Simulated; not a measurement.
# Charge state 0 of V_N (site 1) in Al2GaN3 (Cm)

Aim: the structure, spin and electronic states of V_N (site 1) in Al2GaN3 (Cm) with charge 0. The model is a cell of 24 host atoms with 1 N taken out.

Program: an electronic-structure code. Level of theory: plane-wave PAW DFT, LDA; relaxation and single points of a defect supercell. Results are calculated unless marked as measured.

**1. The starting structure**

The cell holds 23 atoms: 8 Al, 4 Ga and 11 N. Cell: a = 6.218 Å, b = 5.903 Å, c = 7.359 Å, α = 104.3°, β = 90.0°, γ = 105.3°. It derives from Al2GaN3 (space group Cm). Nearest the centre at fractional (0.409, 0.637, 0.515): Al2 at 1.89 Å, Al3 at 1.89 Å, Al14 at 1.89 Å, Al1 at 1.90 Å, N9 at 3.06 Å, N11 at 3.06 Å, N23 at 3.06 Å, N10 at 3.08 Å.

Coordinates:

```xyz
23
Lattice="0.0000 -6.2183 0.0000 -5.6950 1.5546 -0.0004 1.8810 0.0000 -7.1143" Properties=species:S:1:pos:R:3 pbc="T T T"
Al   -4.3275   -1.5546   -2.7693
Al   -2.9686   -1.5546   -5.5263
Al   -1.7051    0.0000   -3.1628
Al   -0.4033   -1.5546   -0.8039
Ga   -3.0473    0.0000   -0.4098
Ga    0.1088   -1.5546   -5.1355
N    -1.3349    0.0000   -1.3155
N    -3.8839    0.0000   -6.0640
N    -1.3141   -1.5546   -6.4161
N    -0.0231    0.0000   -4.0197
N    -4.4514    0.0000   -1.7274
Al   -4.3275   -4.6637   -2.7693
Al   -2.9686   -4.6637   -5.5263
Al   -1.7051   -3.1091   -3.1628
Al   -0.4033   -4.6637   -0.8039
Ga   -3.0473   -3.1091   -0.4098
Ga    0.1088   -4.6637   -5.1355
N    -1.3349   -3.1091   -1.3155
N    -3.8839   -3.1091   -6.0640
N    -2.6570   -4.6637   -3.6645
N    -1.3141   -4.6637   -6.4161
N    -0.0231   -3.1091   -4.0197
N    -4.4514   -3.1091   -1.7274
```

Known beforehand: the electronic dielectric constant, principal values (4.83, 4.83, 5.02), and the static one, principal values (8.52, 8.52, 9.75), computed on the host (DFPT, PBEsol, on the LDA cell), and a cell off the functional's own equilibrium shifts the ionic part.

The cell's shortest repeat is 5.9 Å.

The total moment is held at 1 μB.

**2. Geometry, LDA**

Each atom starts 0.05 Å or so off its site in a random direction. Forces are taken at one point at (¼, ¼, ¼). The electron count is odd, so at least one spin is unpaired; this run locks the moment at 1 μB.

The input, q0_M1.relax/input.yaml:

```yaml
crystal:
  lattice:
    - [0.0, -3.10914157, 0.0]
    - [-5.69501516, 1.55457079, -0.00036907]
    - [1.88096901, 0.0, -7.11426901]
  atoms:
    - { symbol: Al, position: [0.94421596, 0.88843192, 0.38921892] }
    - { symbol: Al, position: [0.88890255, 0.7778051, 0.77675558] }
    - { symbol: Al, position: [0.22311025, 0.4462205, 0.4445414] }
    - { symbol: Al, position: [0.55406818, 0.10813635, 0.11298589] }
    - { symbol: Ga, position: [0.27704601, 0.55409203, 0.05757506] }
    - { symbol: Ga, position: [0.60965298, 0.21930596, 0.72185229] }
    - { symbol: "N", position: [0.14773427, 0.29546855, 0.18489587] }
    - { symbol: "N", position: [0.48174793, 0.96349585, 0.85231722] }
    - { symbol: "N", position: [0.8183308, 0.6366616, 0.51505483] }
    - { symbol: "N", position: [0.76430855, 0.52861709, 0.90184005] }
    - { symbol: "N", position: [0.09533798, 0.19067595, 0.56500342] }
    - { symbol: "N", position: [0.43090955, 0.86181909, 0.24276046] }
  supercell: [2, 1, 1]
  defects: [{ vacancy: 8 }]
basis:
  ecutwfc: 420
  xc_grid: 2
hamiltonian:
  xc: lda
  pseudopotentials: { kind: paw, paw: { folder: soft_1 }, xc_functional: pbe }
kpoints:
  mp_grid: { grid: [1, 1, 1], shift: [0.25, 0.25, 0.25] }
magnetization:
  spin_polarized: true
  initial_magnetization: 1
  spin_locking: { lock_magnetization: hard }
scf:
  occupations: { method: fixed }
  max_iter: 60
output:
  forces: true
  charged_corrections:
    epsilon: [[4.98, 0.0, -0.08], [0.0, 4.83, 0.0], [-0.08, 0.0, 4.87]]
    static_epsilon: [[9.47, 0.0, -0.51], [0.0, 8.52, 0.0], [-0.51, 0.0, 8.8]]
relax:
  f_tol: 0.02
  max_steps: 80
  random_displacement: { amplitude: 0.05, seed: 65 }
checkpoint:
  write: "../q0_M1.relax.run"
  compress: false
  write_wavefunctions: true
  write_every: 100000
```

On the command line:

```bash
> dft run input.yaml --threads 8 --pin off --max-ram 15073MiB --backend cpu --events-out ev --progress --plain --runs-dir out
```

Numbers of over 12 decimals in the logs are rounded to 6 here.

The log of the run:

```text
[... repeated set-up lines and file paths are left out, and long positions are rounded to six places ...]
Engine: dft, aarch64-unknown-linux-gnu
Pseudopotentials: kind: paw
Pseudopotential: Al, paw, valence charge 3, recommended cutoff 420 eV (normal), soft_1/Al.paw
Pseudopotential: Ga, paw, valence charge 13, recommended cutoff 420 eV (normal), soft_1/Ga.paw
Pseudopotential: N, paw, valence charge 5, recommended cutoff 420 eV (normal), soft_1/N.paw
Functional definition: SPW92
  exchange = slater_x
  correlation = pw_c
Crystal: 23 atoms, lattice volume = 251.943 Å³
Basis set: ecut = 420 eV, 4951 PW (Γ), exchange–correlation on 90×80×100 points (8 copies of the dense FFT grid, shifted against one another)
Bands: 89, of which v1, the nominal top of the filled ones, is band 66 counted from 1 (65 counted from 0)
Symmetry: 1 space group operations
k-points: 1
Non-local potential: Al, projectors of the file, l = 0: 2, l = 1: 2, l = 2: 1
Non-local potential: Ga, projectors of the file, l = 0: 2, l = 1: 2, l = 2: 3, l = 3: 1
Non-local potential: N, projectors of the file, l = 0: 2, l = 1: 2, l = 2: 1
PAW form: soft (Blöchl's): semilocal exchange-correlation on the pseudo side does not see the compensation charge
PAW frozen core: Al, regenerated for the run's functional, and the local potential with it (the file was generated under x = pbe(κ = 0.804, μ = 0.219515), c = pbe(β = 0.066725))
PAW frozen core: Ga, regenerated for the run's functional, and the local potential with it (the file was generated under x = pbe(κ = 0.804, μ = 0.219515), c = pbe(β = 0.066725))
PAW frozen core: N, regenerated for the run's functional, and the local potential with it (the file was generated under x = pbe(κ = 0.804, μ = 0.219515), c = pbe(β = 0.066725))
PAW one-centre angular grid: Al, 110 points (default); XC on 64 Gauss nodes
PAW one-centre angular grid: Ga, 590 points (default); XC on 64 Gauss nodes
PAW one-centre angular grid: N, 110 points (default); XC on 64 Gauss nodes
Initial density: superposition of atomic densities (chi_scale 0.1, normalization cell, long waves kept (reshape's long-wave potential 0.21 eV rms))
Starting moments: Σ|m| = 1 μB on 23 of 23 sites
Initial wavefunctions: pseudopotential atomic-orbital guess
Functional: x = slater, c = lda
SCF iter   1: F=—  HF=-23078.968186 eV  |F-HF|=—  |Δ(HF+E_count)|=         —  Δρ=6.30e-2 (↑5.94e-2 ↓6.30e-2)  dr2=3.94e1  dr2_m=5.04e-2  M=1.000 μB ∫|m|=1.007 μB  β_m=0.30  ethr=3.10e-3  ⟨swp⟩=5.0  Hψ=532  notcnv=0  defer=42
preconditioner: auto → Resta (q_TF=auto, 2.447 Å⁻¹)  ε∞=3.8  [insulator: Δε(μ)=0.334 eV  Ē_g=15.872 eV  n_scr=62 (ndim 8)  ℏωp=26.8 eV  f_vac=0.000  ε∞_Penn≈3.8]
spin=Collinear: Resta preconditioning applied to the charge; magnetization (m = ρ↑ − ρ↓) channel mixes plain (no charge-response kernel on spin).
SCF iter   2: F=—  HF=-23069.791587 eV  |F-HF|=—  |Δ(HF+E_count)|=    9.18e0  Δρ=3.38e-2 (↑3.10e-2 ↓3.38e-2)  dr2=1.02e1  dr2_m=2.71e-2  M=1.000 μB ∫|m|=1.009 μB  β_m=0.44  ethr=3.10e-3  ⟨swp⟩=2.5  Hψ=333  notcnv=0  defer=40
SCF iter   3: F=—  HF=-23066.650622 eV  |F-HF|=—  |Δ(HF+E_count)|=    3.14e0  Δρ=1.24e-2 (↑1.20e-2 ↓1.24e-2)  dr2=9.35e-1  dr2_m=4.44e-3  M=1.000 μB ∫|m|=1.014 μB  β_m=0.67  ethr=3.10e-3  ⟨swp⟩=2.0  Hψ=262  notcnv=0  defer=42
SCF iter   4: F=—  HF=-23066.303949 eV  |F-HF|=—  |Δ(HF+E_count)|=   3.47e-1  Δρ=1.67e-3 (↑1.67e-3 ↓1.50e-3)  dr2=2.29e-2  dr2_m=1.89e-4  M=1.000 μB ∫|m|=1.025 μB  β_m=0.72  ethr=7.14e-4  ⟨swp⟩=3.0  Hψ=301  notcnv=0  defer=43
SCF iter   5: F=—  HF=-23066.304483 eV  |F-HF|=—  |Δ(HF+E_count)|=   5.34e-4  Δρ=1.09e-3 (↑1.05e-3 ↓1.09e-3)  dr2=7.37e-3  dr2_m=1.31e-5  M=1.000 μB ∫|m|=1.026 μB  β_m=0.74  ethr=1.75e-5  ⟨swp⟩=2.0  Hψ=276  notcnv=0  defer=43
SCF iter   6: F=—  HF=-23066.303547 eV  |F-HF|=—  |Δ(HF+E_count)|=   9.36e-4  Δρ=2.52e-4 (↑2.52e-4 ↓2.41e-4)  dr2=4.16e-4  dr2_m=2.49e-6  M=1.000 μB ∫|m|=1.027 μB  β_m=0.79  ethr=5.63e-6  ⟨swp⟩=2.0  Hψ=290  notcnv=0  defer=43
SCF iter   7: F=—  HF=-23066.303568 eV  |F-HF|=—  |Δ(HF+E_count)|=   2.05e-5  Δρ=1.05e-4 (↑1.05e-4 ↓1.04e-4)  dr2=1.09e-4  dr2_m=4.02e-7  M=1.000 μB ∫|m|=1.027 μB  β_m=0.71  ethr=3.17e-7  ⟨swp⟩=2.5  Hψ=289  notcnv=0  defer=43
SCF iter   8: F=—  HF=-23066.303551 eV  |F-HF|=—  |Δ(HF+E_count)|=   1.65e-5  Δρ=3.07e-5 (↑3.07e-5 ↓2.88e-5)  dr2=7.71e-6  dr2_m=1.35e-7  M=1.000 μB ∫|m|=1.027 μB  β_m=0.78  ethr=7.63e-9  ⟨swp⟩=2.0  Hψ=579  notcnv=0
SCF iter   9: F=-23066.303552 eV  HF=-23066.303552 eV  |F-HF|=8.22e-8  |Δ(HF+E_count)|=   7.58e-7  Δρ=8.10e-6 (↑8.10e-6 ↓7.94e-6)  dr2=6.50e-7  dr2_m=7.21e-9  M=1.000 μB ∫|m|=1.027 μB  ethr=5.88e-9  ⟨swp⟩=3.0  Hψ=429  notcnv=0
SCF 1 converged in 9 iterations: F = -23066.303552 eV  dr2 = 6.50e-7
  greatest PAW one-centre occupation: 0.996 electrons in one spin orbital (limit 2), on the Ga atom at site 4 (counted from 0), in its partial waves of l = 2
relax step   1: F+E_penalty+E_count = -23066.30355179 eV  Δ(F+E_penalty+E_count) = +0.000e0 eV  max|allowed force component| = 1.725e0 eV/Å  Δτ_max = 0.0000 Å  (9 SCF iters, dr2 threshold 1.00e-5 eV, accepted)
[... the SCF cycles and remarks between the steps are left out from here to the last step ...]
relax step   2: F+E_penalty+E_count = -23066.81706150 eV  Δ(F+E_penalty+E_count) = -5.135e-1 eV  max|allowed force component| = 1.038e0 eV/Å  Δτ_max = 0.0591 Å  (5 SCF iters, dr2 threshold 1.00e-4 eV, accepted)
relax step   3: F+E_penalty+E_count = -23067.08371760 eV  Δ(F+E_penalty+E_count) = -2.667e-1 eV  max|allowed force component| = 2.029e-1 eV/Å  Δτ_max = 0.1036 Å  (6 SCF iters, dr2 threshold 6.73e-5 eV, accepted)
relax step   4: F+E_penalty+E_count = -23066.97078325 eV  Δ(F+E_penalty+E_count) = +1.129e-1 eV  max|allowed force component| = 5.277e-1 eV/Å  Δτ_max = 0.1336 Å  (8 SCF iters, dr2 threshold 2.57e-6 eV, rejected (line search))
relax step   5: F+E_penalty+E_count = -23067.10067299 eV  Δ(F+E_penalty+E_count) = -1.696e-2 eV  max|allowed force component| = 4.290e-2 eV/Å  Δτ_max = 0.0389 Å  (9 SCF iters, accepted)
relax step   6: F+E_penalty+E_count = -23067.10106422 eV  Δ(F+E_penalty+E_count) = -3.912e-4 eV  max|allowed force component| = 2.018e-2 eV/Å  Δτ_max = 0.0042 Å  (7 SCF iters, accepted)
SCF iter   1: F=—  HF=-23067.101186 eV  |F-HF|=—  |Δ(HF+E_count)|=         —  Δρ=1.76e-4 (↑1.76e-4 ↓1.48e-4)  dr2=1.71e-4  dr2_m=6.50e-6  M=1.000 μB ∫|m|=1.028 μB  β_m=0.30  ethr=1.26e-6  ⟨swp⟩=4.0  Hψ=391  notcnv=0  defer=43
SCF iter   2: F=—  HF=-23067.101160 eV  |F-HF|=—  |Δ(HF+E_count)|=   2.55e-5  Δρ=1.16e-4 (↑1.16e-4 ↓9.79e-5)  dr2=6.89e-5  dr2_m=3.13e-6  M=1.000 μB ∫|m|=1.028 μB  β_m=0.54  ethr=1.30e-7  ⟨swp⟩=1.0  Hψ=194  notcnv=0  defer=37
SCF iter   3: F=—  HF=-23067.101136 eV  |F-HF|=—  |Δ(HF+E_count)|=   2.42e-5  Δρ=2.79e-5 (↑2.79e-5 ↓1.95e-5)  dr2=5.10e-6  dr2_m=1.80e-7  M=1.000 μB ∫|m|=1.028 μB  β_m=0.57  ethr=5.26e-8  ⟨swp⟩=2.0  Hψ=232  notcnv=0  defer=37
SCF iter   4: F=—  HF=-23067.101135 eV  |F-HF|=—  |Δ(HF+E_count)|=   4.59e-7  Δρ=6.47e-6 (↑6.07e-6 ↓6.47e-6)  dr2=3.33e-7  dr2_m=2.94e-9  M=1.000 μB ∫|m|=1.028 μB  β_m=0.79  ethr=3.90e-9  ⟨swp⟩=2.0  Hψ=232  notcnv=0  defer=37
iter 5 did not close the SCF: its close was put off for a magnetic moment that had not settled (scf_convergence_deferred on its scf_iter line)
SCF iter   5: F=-23067.101135 eV  HF=-23067.101135 eV  |F-HF|=8.14e-8  |Δ(HF+E_count)|=   2.27e-8  Δρ=2.97e-6 (↑2.97e-6 ↓2.92e-6)  dr2=8.37e-8  dr2_m=5.09e-10  M=1.000 μB ∫|m|=1.028 μB  β_m=0.65  ethr=7.63e-11  ⟨swp⟩=3.5  Hψ=449  notcnv=0
iter 6 did not close the SCF: its close was put off for a magnetic moment that had not settled (scf_convergence_deferred on its scf_iter line)
SCF iter   6: F=-23067.101135 eV  HF=-23067.101135 eV  |F-HF|=8.95e-10  |Δ(HF+E_count)|=   2.30e-8  Δρ=5.63e-7 (↑5.63e-7 ↓5.31e-7)  dr2=1.67e-9  dr2_m=2.81e-10  M=1.000 μB ∫|m|=1.028 μB  β_m=0.82  ethr=6.39e-11  ⟨swp⟩=1.0  Hψ=458  notcnv=0
SCF iter   7: F=-23067.101135 eV  HF=-23067.101135 eV  |F-HF|=1.49e-10  |Δ(HF+E_count)|=   1.58e-9  Δρ=1.90e-7 (↑1.90e-7 ↓1.64e-7)  dr2=2.33e-10  dr2_m=1.38e-11  M=1.000 μB ∫|m|=1.028 μB  ethr=1.28e-12  ⟨swp⟩=1.0  Hψ=456  notcnv=0
SCF 7 converged in 7 iterations: F = -23067.101135 eV  dr2 = 2.33e-10
relax step   7: F+E_penalty+E_count = -23067.10113527 eV  Δ(F+E_penalty+E_count) = -7.105e-5 eV  max|allowed force component| = 9.232e-3 eV/Å  Δτ_max = 0.0034 Å  (7 SCF iters, accepted)
NSCF: frozen V_eff on 1 k-points
the band table was solved once a step of the walk had ended and its energy, with any forces and stress, was formed, with the checks that follow a solve (946 applications of the Hamiltonian). They found nothing against the state; [...]
SCF converged after 7 iterations
Stability checked in part: among states of this total moment the steps that led to this state did not find it unstable. No probe was made; neither looks for a lower state of another moment (fixed_total_moment; see scf.lower_state_search)
Magnetization: 1.0000 μB (66.0000 up, 65.0000 down)
Absolute magnetization: 1.0292 μB (∫|ρ↑−ρ↓|, with the PAW one-centre terms)
Spin contamination: 0.0014 ħ² per cell (⟨S²⟩ above its minimum at these occupations)
Per-site moments (μB) at R_I (Å): [(0.019815, 0.774420), (0.016427, 0.777145), (0.039721, 0.772479), [... 20 left out ...]
Free energy (F): -23067.101135 eV
Harris-Foulkes:  -23067.101135 eV  (|F-HF|=1.49e-10)
Internal energy: -23067.101135 eV  (E = F + TS)
E sigma→0 (E₀):  -23067.101135 eV
Fermi energy:    10.818315 (↑ 10.818315, ↓ 7.903041) eV
--- Per-component energies (eV) ---
  E_band       = 9.098107
  E_kinetic    = 2085.815907
  E_local      = -9870.417254  (includes V_loc(G=0)·N_el)
  E_nonlocal   = 131.657705
  E_hartree    = 5454.181852
  E_xc         = -1210.377278
  E_vxc        = -1301.579523  (∫ρ·V_xc dr)
  E_paw        = -12556.091394  (= ΣΔE_a)
  E_vpaw       = -1944.751170  (= ΣTr[D̂ρ^β])
  E_aug_tail   = 0.008233  (compensation charges beyond the density's cutoff)
  E_ewald      = -7110.119049
  E_core_change = 8.240142  (= ΣΔE_core)
  E_smearing   = -0.000000  (= −TS)
  E_closure    = -0.000000  (closes the sum)
  Σ components = -23067.101135   (vs F -23067.101135, Δ=0.00e0)
--- Forces (eV/Å), atoms counted from 1 ---
  atom   1  Al     0.00165300    -0.00025136     0.00174092
  atom   2  Al    -0.00000203     0.00009905    -0.00300161
  atom   3  Al    -0.00219733    -0.00176186    -0.00020786
  atom   4  Al    -0.00217679    -0.00038396    -0.00482028
  atom   5  Ga     0.00317141    -0.00501189    -0.00249979
  atom   6  Ga    -0.00428727     0.00016073    -0.00444998
  atom   7  N     -0.00289743     0.00125221     0.00055799
  atom   8  N      0.00267705    -0.00444593     0.00295424
  atom   9  N     -0.00214088     0.00177474     0.00624414
  atom  10  N     -0.00653783    -0.00128091     0.00190402
  atom  11  N      0.00135447     0.00112176    -0.00201630
  atom  12  Al    -0.00259554     0.00196229     0.00472816
  atom  13  Al     0.00099616     0.00207815     0.00121529
  atom  14  Al    -0.00045678     0.00066691     0.00554648
  atom  15  Al    -0.00263602    -0.00018302     0.00211882
  atom  16  Ga     0.00107255     0.00358533    -0.00268752
  atom  17  Ga     0.00923197     0.00285649    -0.00473144
  atom  18  N      0.00006109    -0.00094867     0.00309963
  atom  19  N      0.00302114     0.00545278     0.00324989
  atom  20  N      0.00188003    -0.00301271     0.00098397
  atom  21  N     -0.00110066     0.00167171    -0.00132160
  atom  22  N      0.00188883    -0.00532235    -0.00186510
  atom  23  N      0.00001910    -0.00008379    -0.00673705
  max |Σ_I F_I| component: 5.02e-6 eV/Å
--- Band table (eV) ---
  k-point 0 ↑: bands = ["-7.1873", "-6.9632", "-6.8407", "-6.6347", [... 81 left out ...] "16.6218", "16.8112", "17.0820", "17.3328"]
  k-point 0 ↓: bands = ["-7.1670", "-6.9413", "-6.8331", "-6.6084", [... 81 left out ...] "16.7069", "16.8781", "17.1245", "17.4178"]
--- Relaxed structure (7 steps of the walk, 6 accepted, 0 SCFs on fresh bases) ---
  F+E_penalty+E_count = -23067.10113527 eV   max|allowed force component| = 9.232e-3 eV/Å
  atoms:
    - { symbol: Al, position: [0.480562, 0.898390, 0.401806] }
    - { symbol: Al, position: [0.452734, 0.784300, 0.769261] }
    - { symbol: Al, position: [0.106193, 0.430873, 0.442458] }
    - { symbol: Al, position: [0.278694, 0.105662, 0.115648] }
    - { symbol: Ga, position: [0.141973, 0.555321, 0.058135] }
    - { symbol: Ga, position: [0.299909, 0.221580, 0.722798] }
    - { symbol: N, position: [0.073763, 0.292303, 0.181718] }
    - { symbol: N, position: [0.244034, 0.964547, 0.852297] }
    - { symbol: N, position: [0.383829, 0.533937, 0.897368] }
    - { symbol: N, position: [0.039222, 0.181529, 0.566179] }
    - { symbol: N, position: [0.219835, 0.860331, 0.249173] }
    - { symbol: Al, position: [0.970416, 0.881917, 0.391073] }
    - { symbol: Al, position: [0.946765, 0.776867, 0.776766] }
    - { symbol: Al, position: [0.606742, 0.456295, 0.446019] }
    - { symbol: Al, position: [0.776115, 0.109834, 0.116138] }
    - { symbol: Ga, position: [0.638561, 0.555709, 0.054701] }
    - { symbol: Ga, position: [0.801154, 0.217082, 0.723965] }
    - { symbol: N, position: [0.574217, 0.300439, 0.186693] }
    - { symbol: N, position: [0.746789, 0.966358, 0.858952] }
    - { symbol: N, position: [0.911139, 0.630506, 0.514200] }
    - { symbol: N, position: [0.885210, 0.529115, 0.903267] }
    - { symbol: N, position: [0.546686, 0.207395, 0.570365] }
    - { symbol: N, position: [0.713648, 0.860570, 0.244708] }
```

The job ended after 6.5 s (8 threads of Arm Neoverse V2, shared host; peak memory 0.52 GiB).

Step by step:

| step | energy less that of the first step (eV) | largest force component (eV/Å) |
| --- | --- | --- |
| 1 | 0.0000 | 1.7251 |
| 2 | -0.5135 | 1.0377 |
| 3 | -0.7802 | 0.2029 |
| 4 | -0.6672 | 0.5277 |
| 5 | -0.7971 | 0.0429 |
| 6 | -0.7975 | 0.0202 |
| 7 | -0.7976 | 0.0092 |

Relaxation step 4 was tried and not accepted.

The atoms that moved most (Å, from the sites as typed, ahead of the random displacement, the mean shift of all atoms taken out):

| atom | dx | dy | dz | length |
| --- | --- | --- | --- | --- |
| N22 | -0.084 | 0.034 | -0.029 | 0.095 |
| Al1 | -0.031 | -0.035 | -0.081 | 0.093 |
| Al3 | 0.085 | 0.012 | 0.024 | 0.089 |
| Al2 | -0.049 | -0.039 | 0.062 | 0.089 |
| Al14 | -0.053 | 0.048 | -0.001 | 0.071 |
| N10 | 0.056 | 0.040 | 0.001 | 0.069 |
| N9 | -0.037 | 0.000 | 0.041 | 0.055 |
| N11 | 0.022 | -0.027 | -0.037 | 0.051 |

The relaxed structure:

```xyz
23
Lattice="0.0000 -6.2183 0.0000 -5.6950 1.5546 -0.0004 1.8810 0.0000 -7.1143" Properties=species:S:1:pos:R:3 pbc="T T T"
Al   -4.3606   -1.5917   -2.8589
Al   -3.0196   -1.5960   -5.4730
Al   -1.6216    0.0095   -3.1479
Al   -0.3842   -1.5687   -0.8228
Ga   -3.0532   -0.0195   -0.4138
Ga    0.0977   -1.5205   -5.1423
N    -1.3229   -0.0043   -1.2929
N    -3.8900   -0.0180   -6.0638
N    -1.3529   -1.5567   -6.3843
N     0.0312    0.0383   -4.0280
N    -4.4309   -0.0296   -1.7730
Al   -4.2869   -4.6633   -2.7825
Al   -2.9632   -4.6796   -5.5264
Al   -1.7597   -3.0636   -3.1733
Al   -0.4071   -4.6554   -0.8263
Ga   -3.0619   -3.1069   -0.3894
Ga    0.1255   -4.6443   -5.1506
N    -1.3598   -3.1036   -1.3283
N    -3.8878   -3.1415   -6.1112
N    -2.6235   -4.6856   -3.6584
N    -1.3143   -4.6819   -6.4263
N    -0.1083   -3.0770   -4.0578
N    -4.4407   -3.0998   -1.7412
```

The largest force component ends at 0.0092 eV/Å, within the tolerance of 0.02 eV/Å. The energy fell by 0.80 eV, counted from the randomly displaced start.

Neighbours of the ideal centre at the end:

| atom | distance (Å) |
| --- | --- |
| Al14 | 1.823 |
| Al2 | 1.845 |
| Al1 | 1.885 |
| Al3 | 1.946 |
| N22 | 2.995 |
| N11 | 3.008 |
| N9 | 3.016 |
| N23 | 3.044 |
| N20 | 3.087 |
| N18 | 3.089 |

(Continued in part 2 of 2.)

[Logs are printed without paths, hosts, clocks, repeated set-up lines and the standing remarks that a program may print on its own settings, such as how far it seeks lower states.]

[Hosts, paths, dates, database ids (printed as entryN), source tags and the programs' standing remarks are cut or masked in the printed files.]

[A defect's name tells the site on which it was built; relaxed atoms can leave that site.]

[For some hosts the program warned that the k-mesh of the response run may be too coarse for force constants and the static dielectric constant; such warnings are not shown here.]
